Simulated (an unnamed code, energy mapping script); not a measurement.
# VCl2O monolayer: energy mapping under PBE+U (3.2 eV)

Aim: the exchange couplings of VCl2O monolayer from the energies of a few collinear orders, and the ordering temperature that they give.

Main program and level: unnamed code; PBE with U = 3.2 eV on V d, ortho-atomic projectors; plane waves, U on orthogonalised atomic orbitals unless named otherwise, collinear spin, no spin–orbit coupling.

## (1) Set-up

The cell holds 4 atoms: 1 V, 2 Cl and 1 O. Cell: a = 3.642 Å, b = 3.518 Å, c = 18.329 Å, α = 90.0°, β = 90.0°, γ = 90.0°. It derives from VCl2O. one layer cut from the bulk crystal, unrelaxed, 15 A of vacuum. Vacuum lies along c.

The cell comes from a database of computed structures, and need not be the one that the compound takes in experiment.

The U corrects the self-interaction that lets semilocal functionals spread d and f electrons too far. Its value here is typed, not computed.

## (2) Probe run

One run in the crystal's own cell, under PBE with U = 2.88 eV on V d, ortho-atomic projectors, shows which elements keep a moment. Transition or f elements with 0.3 μB or more enter the spin model; moments induced on other atoms do not.

File input.yaml:

```yaml
crystal:
  lattice:
    - [3.64216, 0.0, 0.0]
    - [0.0, 3.517888, 0.0]
    - [0.0, 0.0, 18.329395]
  atoms:
    - { symbol: V, position: [0.5, 0.0, 0.5], spin: 2.0 }
    - { symbol: Cl, position: [0.5, 0.5, 0.409179] }
    - { symbol: Cl, position: [0.5, 0.5, 0.590821] }
    - { symbol: O, position: [0.0, 0.0, 0.5] }
magnetization:
  spin_polarized: true
kpoints:
  mp_grid: { grid: [7, 7, 1] }
hamiltonian:
  xc: pbe
  hubbard:
    sites: [{ species: V, l: d, u_eff: 2.88 }]
    projectors: ortho-atomic
scf:
  occupations: { method: fermi_dirac, width: 0.05 }
output:
  eigenvalues: true
```

The run is started by

```console
> dft run input.yaml --threads 4 --pin off --max-ram 8192MiB --backend cpu --events-out ev --progress --plain --runs-dir out
```

Numbers of over 12 decimals in the logs are rounded to 6 here.

What it wrote:

```text
Engine: dft, aarch64-unknown-linux-gnu
Pseudopotentials: kind: paw
Pseudopotential: V, paw, valence charge 13, recommended cutoff 420 eV (normal), V.paw
Pseudopotential: Cl, paw, valence charge 7, recommended cutoff 420 eV (normal), Cl.paw
Pseudopotential: O, paw, valence charge 6, recommended cutoff 420 eV (normal), O.paw
Functional definition: PBE
  parameter kappa = 0.804
  parameter beta = 0.066725
  exchange = pbe_x(kappa = kappa, mu = beta*pi^2/3)
  correlation = pbe_c(beta = beta)
Crystal: 4 atoms, lattice volume = 234.849 Å³
Basis set: ecut = 420 eV, 4567 PW (Γ)
Bands: 22, of which v1, the nominal top of the filled ones, is band 17 counted from 1 (16 counted from 0)
Symmetry: 8 space group operations
Space group: Pmmm (ITA 47), of the structure as read, at distance tolerance 6.2e-5 Å
Magnetic group: BNS 47.249 (UNI 347), of the structure as read, at distance tolerance 6.2e-5 Å
k-points: 16 of 49
Non-local potential: V, projectors of the file, l = 0: 3, l = 1: 2, l = 2: 3, l = 3: 1
Non-local potential: Cl, projectors of the file, l = 0: 2, l = 1: 2, l = 2: 2
Non-local potential: O, projectors of the file, l = 0: 2, l = 1: 2, l = 2: 1
PAW form: soft (Blöchl's): semilocal exchange-correlation on the pseudo side does not see the compensation charge
PAW one-centre angular grid: V, 590 points (default); XC on 64 Gauss nodes
PAW one-centre angular grid: Cl, 110 points (default); XC on 64 Gauss nodes
PAW one-centre angular grid: O, 110 points (default); XC on 64 Gauss nodes
Initial density: superposition of atomic densities (neutral atoms: chi_scale 0, normalization atom)
Starting moments: Σ|m| = 2 μB on 1 of 4 sites
Initial wavefunctions: pseudopotential atomic-orbital guess
Functional: x = pbe(κ = 0.804, μ = 0.219515), c = pbe(β = 0.066725)
SCF iter   1: F=—  HF=-5642.604714 eV  |F-HF|=—  |Δ(HF+E_count)|=         —  Δρ=4.97e-2 (↑4.97e-2 ↓3.41e-2)  dr2=1.53e1  dr2_m=7.90e-1  M=1.000 μB ∫|m|=1.444 μB  β_m=0.30  ethr=3.10e-3  ⟨swp⟩=7.8  Hψ=3783  notcnv=0
preconditioner: auto → none  [metal: Δε(μ)=0.021 eV  Ē_g=9.831 eV  σ=0.050 eV  W_gap=0.10  n_scr=30 (ndim 8)  ℏωp=11.6 eV  f_vac=0.650  D(μ)=2.41/eV (n_scr^D=6)  sad-step TF]
SCF iter   2: F=—  HF=-5639.776984 eV  |F-HF|=—  |Δ(HF+E_count)|=    2.83e0  Δρ=1.43e-2 (↑1.40e-2 ↓1.43e-2)  dr2=8.67e-1  dr2_m=2.40e-1  M=1.000 μB ∫|m|=2.010 μB  β_m=0.30  ethr=3.10e-3  ⟨swp⟩=3.0  Hψ=1895  notcnv=0  defer=16
SCF iter   3: F=—  HF=-5639.899814 eV  |F-HF|=—  |Δ(HF+E_count)|=   1.23e-1  Δρ=1.50e-2 (↑1.50e-2 ↓8.66e-3)  dr2=3.35e-1  dr2_m=1.91e-1  M=1.000 μB ∫|m|=1.883 μB  β_m=0.30  ethr=2.63e-3  ⟨swp⟩=2.4  Hψ=1286  notcnv=0  defer=20
[...]
SCF iter  14: F=—  HF=-5640.322732 eV  |F-HF|=—  |Δ(HF+E_count)|=   6.24e-6  Δρ=1.47e-5 (↑1.47e-5 ↓1.25e-5)  dr2=6.69e-7  dr2_m=2.24e-7  M=1.000 μB ∫|m|=1.473 μB  β_m=0.76  ethr=3.02e-8  ⟨swp⟩=2.0  Hψ=1162  notcnv=0  defer=24
iter 15 did not close the SCF: its close was put off for a magnetic moment that had not settled (scf_convergence_deferred on its scf_iter line)
SCF iter  15: F=-5640.322732 eV  HF=-5640.322732 eV  |F-HF|=1.73e-8  |Δ(HF+E_count)|=   1.49e-7  Δρ=5.94e-6 (↑5.94e-6 ↓3.93e-6)  dr2=5.73e-8  dr2_m=3.87e-8  M=1.000 μB ∫|m|=1.474 μB  β_m=0.87  ethr=3.03e-10  ⟨swp⟩=8.1  Hψ=3027  notcnv=0
SCF iter  16: F=—  HF=-5640.322732 eV  |F-HF|=—  |Δ(HF+E_count)|=   1.30e-7  Δρ=5.33e-6 (↑5.33e-6 ↓3.84e-6)  dr2=2.21e-7  dr2_m=3.09e-9  M=1.000 μB ∫|m|=1.474 μB  β_m=0.63  ethr=1.74e-10  ⟨swp⟩=2.2  Hψ=1182  notcnv=0
SCF iter  17: F=—  HF=-5640.322732 eV  |F-HF|=—  |Δ(HF+E_count)|=   6.12e-8  Δρ=1.07e-5 (↑1.07e-5 ↓6.23e-6)  dr2=7.90e-7  dr2_m=1.15e-8  M=1.000 μB ∫|m|=1.474 μB  β_m=0.39  ethr=1.74e-10  ⟨swp⟩=2.2  Hψ=1214  notcnv=0  recentre
SCF iter  18: F=-5640.322732 eV  HF=-5640.322732 eV  |F-HF|=5.31e-10  |Δ(HF+E_count)|=   1.01e-7  Δρ=8.46e-7 (↑8.46e-7 ↓7.37e-7)  dr2=1.85e-9  dr2_m=9.71e-10  M=1.000 μB ∫|m|=1.474 μB  ethr=1.74e-10  ⟨swp⟩=1.0  Hψ=2040  notcnv=0
SCF 1 converged in 18 iterations: F = -5640.322732 eV  dr2 = 1.85e-9
[...]
SCF converged after 18 iterations
Magnetization: 1.0000 μB (17.0000 up, 16.0000 down)
Absolute magnetization: 1.4735 μB (∫|ρ↑−ρ↓|, with the PAW one-centre terms)
Spin contamination: 0.0351 ħ² per cell (⟨S²⟩ above its minimum at these occupations)
Per-site moments (μB) at R_I (Å): [(0.860650, 0.7511955), (-0.029371, 0.998990), (-0.029371, 0.998990), (-0.135281, 0.7511955)]
Free energy (F): -5640.322732 eV
Harris-Foulkes:  -5640.322732 eV  (|F-HF|=5.31e-10)
Internal energy: -5640.322728 eV  (E = F + TS)
E sigma→0 (E₀):  -5640.322730 eV
Entropy (-TS):   -0.000004 eV (-0.001 meV/atom)
Fermi energy:    -3.431901 eV
--- Per-component energies (eV) ---
  E_band       = -615.106615
  E_kinetic    = 827.216075
  E_local      = -16542.737711  (includes V_loc(G=0)·N_el)
  E_nonlocal   = 55.392351
  E_hartree    = 7883.473175
  E_xc         = -416.301017
  E_vxc        = -500.512718  (∫ρ·V_xc dr)
  E_hubbard    = 2.364844  (on-site DFT+U / exact-exchange correction)
  E_vhub       = 0.008289  (the Hubbard potential's part of the band-sum identity)
  E_paw        = -2585.984047  (= ΣΔE_a)
  E_vpaw       = -221.425757  (= ΣTr[D̂ρ^β])
  E_aug_tail   = 0.002849  (compensation charges beyond the density's cutoff)
  E_ewald      = 5136.250753
  E_smearing   = -0.000004  (= −TS)
  E_closure    = 0.000000  (closes the sum)
  Σ components = -5640.322732   (vs F -5640.322732, Δ=0.00e0)
--- Band table (eV; the first three rows and the last of 32) ---
  k-point 0 ↑: bands = [... 13 lower, -4.8782, -4.6360, -4.1316, -4.0675, -2.9006, -2.2529, -1.0262, -0.6832, ... 1 higher]
  k-point 1 ↑: bands = [... 13 lower, -4.7758, -4.4293, -4.2519, -4.0637, -2.7610, -2.3563, -0.9609, -0.9024, ... 1 higher]
  k-point 2 ↑: bands = [... 13 lower, -4.6242, -4.5005, -4.2977, -4.1059, -2.6362, -2.5116, -0.9689, -0.9507, ... 1 higher]
  k-point 15 ↓: bands = [... 13 lower, -5.6128, -5.2374, -4.4060, -0.1250, -0.0211, 0.0068, 0.0485, 1.6678, ... 1 higher]
Occupation matrices written to <dir>
```

Elapsed: 5.1 s, on 4 threads of Arm Neoverse V1, shared host; peak memory 0.62 GiB; 19 s of CPU time.

The column dr2 measures how far the density is from self-consistency, as an energy; F and HF (Harris–Foulkes) agree once it is small.

Spin moment in the sphere by atom:

| atom | spin moment in the sphere (μB) |
| --- | --- |
| V1 | 0.861 |
| Cl2 | -0.029 |
| Cl3 | -0.029 |
| O4 | -0.135 |

The run ends ferromagnetic; V carries the moments.

## (3) One set of occupation matrices for all orders

A corrected shell can settle in several orbital fillings. One parallel run, with an occupation width a fifth wider than the orders use, therefore is to supply the occupation matrices. All orders start from them.

input.yaml, as its differences from that of step 2:

```diff
@@ -17,6 +17,6 @@
   hubbard:
-    sites: [{ species: V, l: d, u_eff: 2.88 }]
+    sites: [{ species: V, l: d, u_eff: 3.2 }]
     projectors: ortho-atomic
 scf:
-  occupations: { method: fermi_dirac, width: 0.05 }
+  occupations: { method: fermi_dirac, width: 0.06 }
 output:
```

What it wrote:

```text
[...]
Crystal: 4 atoms, lattice volume = 234.849 Å³
Basis set: ecut = 420 eV, 4567 PW (Γ)
Bands: 22, of which v1, the nominal top of the filled ones, is band 17 counted from 1 (16 counted from 0)
Symmetry: 8 space group operations
[...]
k-points: 16 of 49
[...]
Starting moments: Σ|m| = 2 μB on 1 of 4 sites
[...]
SCF iter   1: F=—  HF=-5642.329328 eV  |F-HF|=—  |Δ(HF+E_count)|=         —  Δρ=4.97e-2 (↑4.97e-2 ↓3.43e-2)  dr2=1.54e1  dr2_m=7.79e-1  M=1.000 μB ∫|m|=1.466 μB  β_m=0.30  ethr=3.10e-3  ⟨swp⟩=7.7  Hψ=3770  notcnv=0
[...]
SCF iter  18: F=-5640.060595 eV  HF=-5640.060595 eV  |F-HF|=2.16e-9  |Δ(HF+E_count)|=   2.17e-8  Δρ=1.02e-6 (↑1.02e-6 ↓7.16e-7)  dr2=4.27e-9  dr2_m=9.53e-10  M=1.000 μB ∫|m|=1.496 μB  ethr=3.03e-10  ⟨swp⟩=2.0  Hψ=1358  notcnv=0
SCF 1 converged in 18 iterations: F = -5640.060595 eV  dr2 = 4.27e-9
[...]
SCF converged after 18 iterations
Magnetization: 1.0000 μB (17.0000 up, 16.0000 down)
Absolute magnetization: 1.4955 μB (∫|ρ↑−ρ↓|, with the PAW one-centre terms)
[...]
Per-site moments (μB) at R_I (Å): [(0.869417, 0.7511955), (-0.031745, 0.998990), (-0.031745, 0.998990), (-0.140855, 0.7511955)]
Free energy (F): -5640.060595 eV
[...]
Internal energy: -5640.060572 eV  (E = F + TS)
E sigma→0 (E₀):  -5640.060584 eV
Entropy (-TS):   -0.000024 eV (-0.006 meV/atom)
Fermi energy:    -3.419427 eV
[...]
--- Band table (eV; the first three rows and the last of 32) ---
  k-point 0 ↑: bands = [... 13 lower, -4.8703, -4.6295, -4.1238, -4.0640, -2.8954, -2.2483, -1.0524, -0.6869, ... 1 higher]
  k-point 1 ↑: bands = [... 13 lower, -4.7683, -4.4223, -4.2474, -4.0954, -2.7566, -2.3510, -0.9863, -0.9058, ... 1 higher]
  k-point 2 ↑: bands = [... 13 lower, -4.6184, -4.4941, -4.2892, -4.1659, -2.6291, -2.5084, -0.9941, -0.9552, ... 1 higher]
  k-point 15 ↓: bands = [... 13 lower, -5.6072, -5.2351, -4.4021, -0.1078, 0.0194, 0.0883, 0.0925, 1.6696, ... 1 higher]
Occupation matrices written to <dir>
```

It took 5.9 s on 4 threads; peak memory 0.61 GiB; 21 s of CPU time.

This step gave:

| Property | Result |
| --- | --- |
| final state | ferromagnetic |
| electrons in the corrected shells | 3.268 e |
| largest moment | 0.869 μB |

## (4) Parallel start in cell A (8 atoms)

Each cell gets its own parallel run on the same mesh, so that most of the mesh error cancels in the differences.

File input.yaml:

```yaml
crystal:
  lattice:
    - [3.64216, 3.517888, 0.0]
    - [0.0, 7.035776, 0.0]
    - [0.0, 0.0, 18.329395]
  atoms:
    - { symbol: V, position: [0.5, 0.75, 0.5], spin: 2.0 }
    - { symbol: V, position: [0.5, 0.25, 0.5], spin: 2.0 }
    - { symbol: Cl, position: [0.5, 0.0, 0.409179] }
    - { symbol: Cl, position: [0.5, 0.5, 0.409179] }
    - { symbol: Cl, position: [0.5, 0.0, 0.590821] }
    - { symbol: Cl, position: [0.5, 0.5, 0.590821] }
    - { symbol: O, position: [0.0, 0.0, 0.5] }
    - { symbol: O, position: [0.0, 0.5, 0.5] }
magnetization:
  spin_polarized: true
kpoints:
  mp_grid: { grid: [7, 7, 1] }
hamiltonian:
  xc: pbe
  hubbard:
    sites:
      - { species: V, l: d, u_eff: 3.2 }
      - { site: 0, l: d, u_eff: 3.2, starting_ns: [{ spin: up, occupation_matrix: v1_major }, { spin: down, occupation_matrix: v1_minor }] }
      - { site: 1, l: d, u_eff: 3.2, starting_ns: [{ spin: up, occupation_matrix: v1_major }, { spin: down, occupation_matrix: v1_minor }] }
    projectors: ortho-atomic
    occupation_matrices:
      v1_major:
        matrix:
          - [0.844, 0.0, 0.0, 0.265, 0.0]
          - [0.0, 0.284, 0.0, 0.0, 0.0]
          - [0.0, 0.0, 0.31, 0.0, 0.0]
          - [0.265, 0.0, 0.0, 0.523, 0.0]
          - [0.0, 0.0, 0.0, 0.0, 0.291]
      v1_minor:
        matrix:
          - [0.113, 0.0, 0.0, -0.11, 0.0]
          - [0.0, 0.189, 0.0, 0.0, 0.0]
          - [0.0, 0.0, 0.265, 0.0, 0.0]
          - [-0.11, 0.0, 0.0, 0.257, 0.0]
          - [0.0, 0.0, 0.0, 0.0, 0.192]
scf:
  occupations: { method: fermi_dirac, width: 0.05 }
output:
  eigenvalues: true
  write_density: true
  write_potential: true
  elf: true
  volumetric_format: npy
```

What it wrote:

```text
[...]
Crystal: 8 atoms, lattice volume = 469.698 Å³
Basis set: ecut = 420 eV, 9179 PW (Γ)
Bands: 43, of which v1, the nominal top of the filled ones, is band 33 counted from 1 (32 counted from 0)
Symmetry: 16 space group operations
[...]
k-points: 16 of 49
[...]
Starting moments: Σ|m| = 4 μB on 2 of 8 sites
[...]
SCF iter   1: F=—  HF=-11285.928989 eV  |F-HF|=—  |Δ(HF+E_count)|=         —  Δρ=5.44e-2 (↑5.44e-2 ↓3.35e-2)  dr2=3.07e1  dr2_m=2.12e0  M=2.000 μB ∫|m|=2.555 μB  β_m=0.30  ethr=3.10e-3  ⟨swp⟩=9.0  Hψ=5975  notcnv=0
[...]
spin=Collinear: Resta preconditioning applied to the charge; magnetization (m = ρ↑ − ρ↓) channel mixes plain (no charge-response kernel on spin).
SCF iter   2: F=—  HF=-11280.119644 eV  |F-HF|=—  |Δ(HF+E_count)|=    5.81e0  Δρ=1.81e-2 (↑1.59e-2 ↓1.81e-2)  dr2=3.36e0  dr2_m=4.83e-1  M=2.007 μB ∫|m|=3.627 μB  β_m=0.30  ethr=3.10e-3  ⟨swp⟩=3.4  Hψ=3863  notcnv=0  defer=52
[...]
SCF iter  16: F=-11280.122889 eV  HF=-11280.122889 eV  |F-HF|=3.53e-9  |Δ(HF+E_count)|=   4.39e-7  Δρ=1.18e-6 (↑1.16e-6 ↓1.18e-6)  dr2=3.82e-9  dr2_m=5.04e-9  M=2.000 μB ∫|m|=2.996 μB  ethr=1.52e-10  ⟨swp⟩=10.9  Hψ=5151  notcnv=0
SCF 1 converged in 16 iterations: F = -11280.122889 eV  dr2 = 3.82e-9
[...]
WARN: The output density's exchange-correlation potential varies sharply where the density is thin. Do not read a vacuum level from v_tot or v_xc, or from such a field of the output density. On a cell that repeats whose density bears no net charge and no dipole along the vacuum's axis use v_es (v_loc + v_h of the components); under efield.dipole_correction with no amplitude use v_es + v_field, which holds any externa [...]
SCF converged after 16 iterations
Magnetization: 2.0000 μB (34.0000 up, 32.0000 down)
Absolute magnetization: 2.9960 μB (∫|ρ↑−ρ↓|, with the PAW one-centre terms)
[...]
Per-site moments (μB) at R_I (Å): [(0.870181, 0.7511955), (0.870181, 0.7511955), (-0.031769, 0.998990), (-0.031769, 0.998990), (-0.031769, 0.998990), (-0.031769, 0.998990), (-0.141777, 0.7511955), (-0.141777, 0.7511955)]
Free energy (F): -11280.122889 eV
[...]
Internal energy: -11280.122884 eV  (E = F + TS)
E sigma→0 (E₀):  -11280.122887 eV
Entropy (-TS):   -0.000005 eV (-0.001 meV/atom)
Fermi energy:    -3.414402 eV
[...]
--- Specified on-site occupations, and those of the state reported ---
  electrons in the specified blocks: 6.5360 specified, 6.5353 found
  site 1 (l=d) ↓: largest change of an orbital's occupation 0.0007; electrons 1.0160 specified, 1.0151 found; spectral distance 0.0009
[...]
site 0 (l=d) ↑: largest change of an orbital's occupation 0.0007; electrons 2.2520 specified, 2.2526 found; spectral distance 0.0008
[...]
--- Band table (eV; the first three rows and the last of 32) ---
  k-point 0 ↑: bands = [... 29 lower, -4.8707, -4.6297, -4.3410, -4.1241, -4.0643, -2.8963, -2.2495, -1.0516, ... 6 higher]
  k-point 1 ↑: bands = [... 29 lower, -4.8831, -4.3584, -4.3465, -4.3121, -4.1185, -2.6768, -2.2385, -0.8303, ... 6 higher]
  k-point 2 ↑: bands = [... 29 lower, -4.7419, -4.6783, -4.3325, -4.1526, -4.0440, -2.2634, -2.1160, -1.0400, ... 6 higher]
  k-point 15 ↓: bands = [... 29 lower, -4.5784, -4.4744, -4.2074, -1.8505, -1.4365, -0.5835, -0.4757, -0.2443, ... 6 higher]
Occupation matrices written to <dir>
```

Wall time 28 s (4 threads); peak memory 1.5 GiB; 1.7 min of CPU time.

Spin moment in the sphere by atom:

| atom | spin moment in the sphere (μB) |
| --- | --- |
| V1 | 0.870 |
| V2 | 0.870 |
| Cl3 | -0.032 |
| Cl4 | -0.032 |
| Cl5 | -0.032 |
| Cl6 | -0.032 |
| O7 | -0.142 |
| O8 | -0.142 |

The run ends ferromagnetic.

Spin density in the cb plane at fractional x = 0.500, with atoms of V and Cl within 0.2 Å of it.

Ten even steps from '0' (0.0 e/Å³) to '9' (1.3 e/Å³), each cell a mean:
```
00000000000000000000000000000000000000000000
00000000000000000000001000000000000000000000
00000000000000000000025000000000000000000000
00000000000000000000379510000000000000000000
00000000000000000000158210000000000000000000
00000000000000000000013000000000000000000000
00000000000000000000000000000000000000000000
00000000000000000000000000000000000000000000
00000000000000000000000000000000000000000000
00000000000000000000001000000000000000000000
00000000000000000000025000000000000000000000
00000000000000000000379510000000000000000000
00000000000000000000158210000000000000000000
00000000000000000000013000000000000000000000
00000000000000000000000000000000000000000000
00000000000000000000000000000000000000000000
```
Columns run along c (18.3 Å), rows up along b (7.0 Å). Atoms in or near the plane, at fractional coordinates: V at (0.50, 0.75), V at (0.50, 0.25), Cl at (0.41, 0.00), Cl at (0.41, 0.50), Cl at (0.59, 0.00), Cl at (0.59, 0.50).

ELF in the cb plane at fractional x = 0.500, with atoms of V and Cl within 0.2 Å of it. It is the smooth field of the valence electrons, not physical close to the nuclei.

Ten even steps from '0' (0.00) to '9' (0.88), each cell a mean:
```
00000000000002589869831697799731000000000000
00000000000001368999522389998520000000000000
00000000000000124664267336653100000000000000
00000000000000000011688831100000000000000000
00000000000000001232478622321000000000000000
00000000000000247887245258876310000000000000
00000000000001489999721499999630000000000000
00000000000002699748831696599731000000000000
00000000000002589869831697799731000000000000
00000000000001368999522389998520000000000000
00000000000000124664267336653100000000000000
00000000000000000011688831100000000000000000
00000000000000001232478622321000000000000000
00000000000000247887245258876310000000000000
00000000000001489999721499999630000000000000
00000000000002699748831696599731000000000000
```
Columns run along c (18.3 Å), rows up along b (7.0 Å). Atoms in or near the plane, at fractional coordinates: V at (0.50, 0.75), V at (0.50, 0.25), Cl at (0.41, 0.00), Cl at (0.41, 0.50), Cl at (0.59, 0.00), Cl at (0.59, 0.50).

[end of part 1 of 3]

[Logs and program files are shortened in this print: banners, set-up blocks, solver, clock and traceback lines can be left out without a mark of their own.]

[Logs are printed without paths, hosts, clocks, repeated set-up lines and the standing remarks that a program may print on its own settings, such as how far it seeks lower states.]

[Hosts, paths, dates, database ids (printed as entryN), source tags and the programs' standing remarks are cut or masked in the printed files.]

[Where a cell is said to come from a database of computed structures, the database is the Materials Project.]
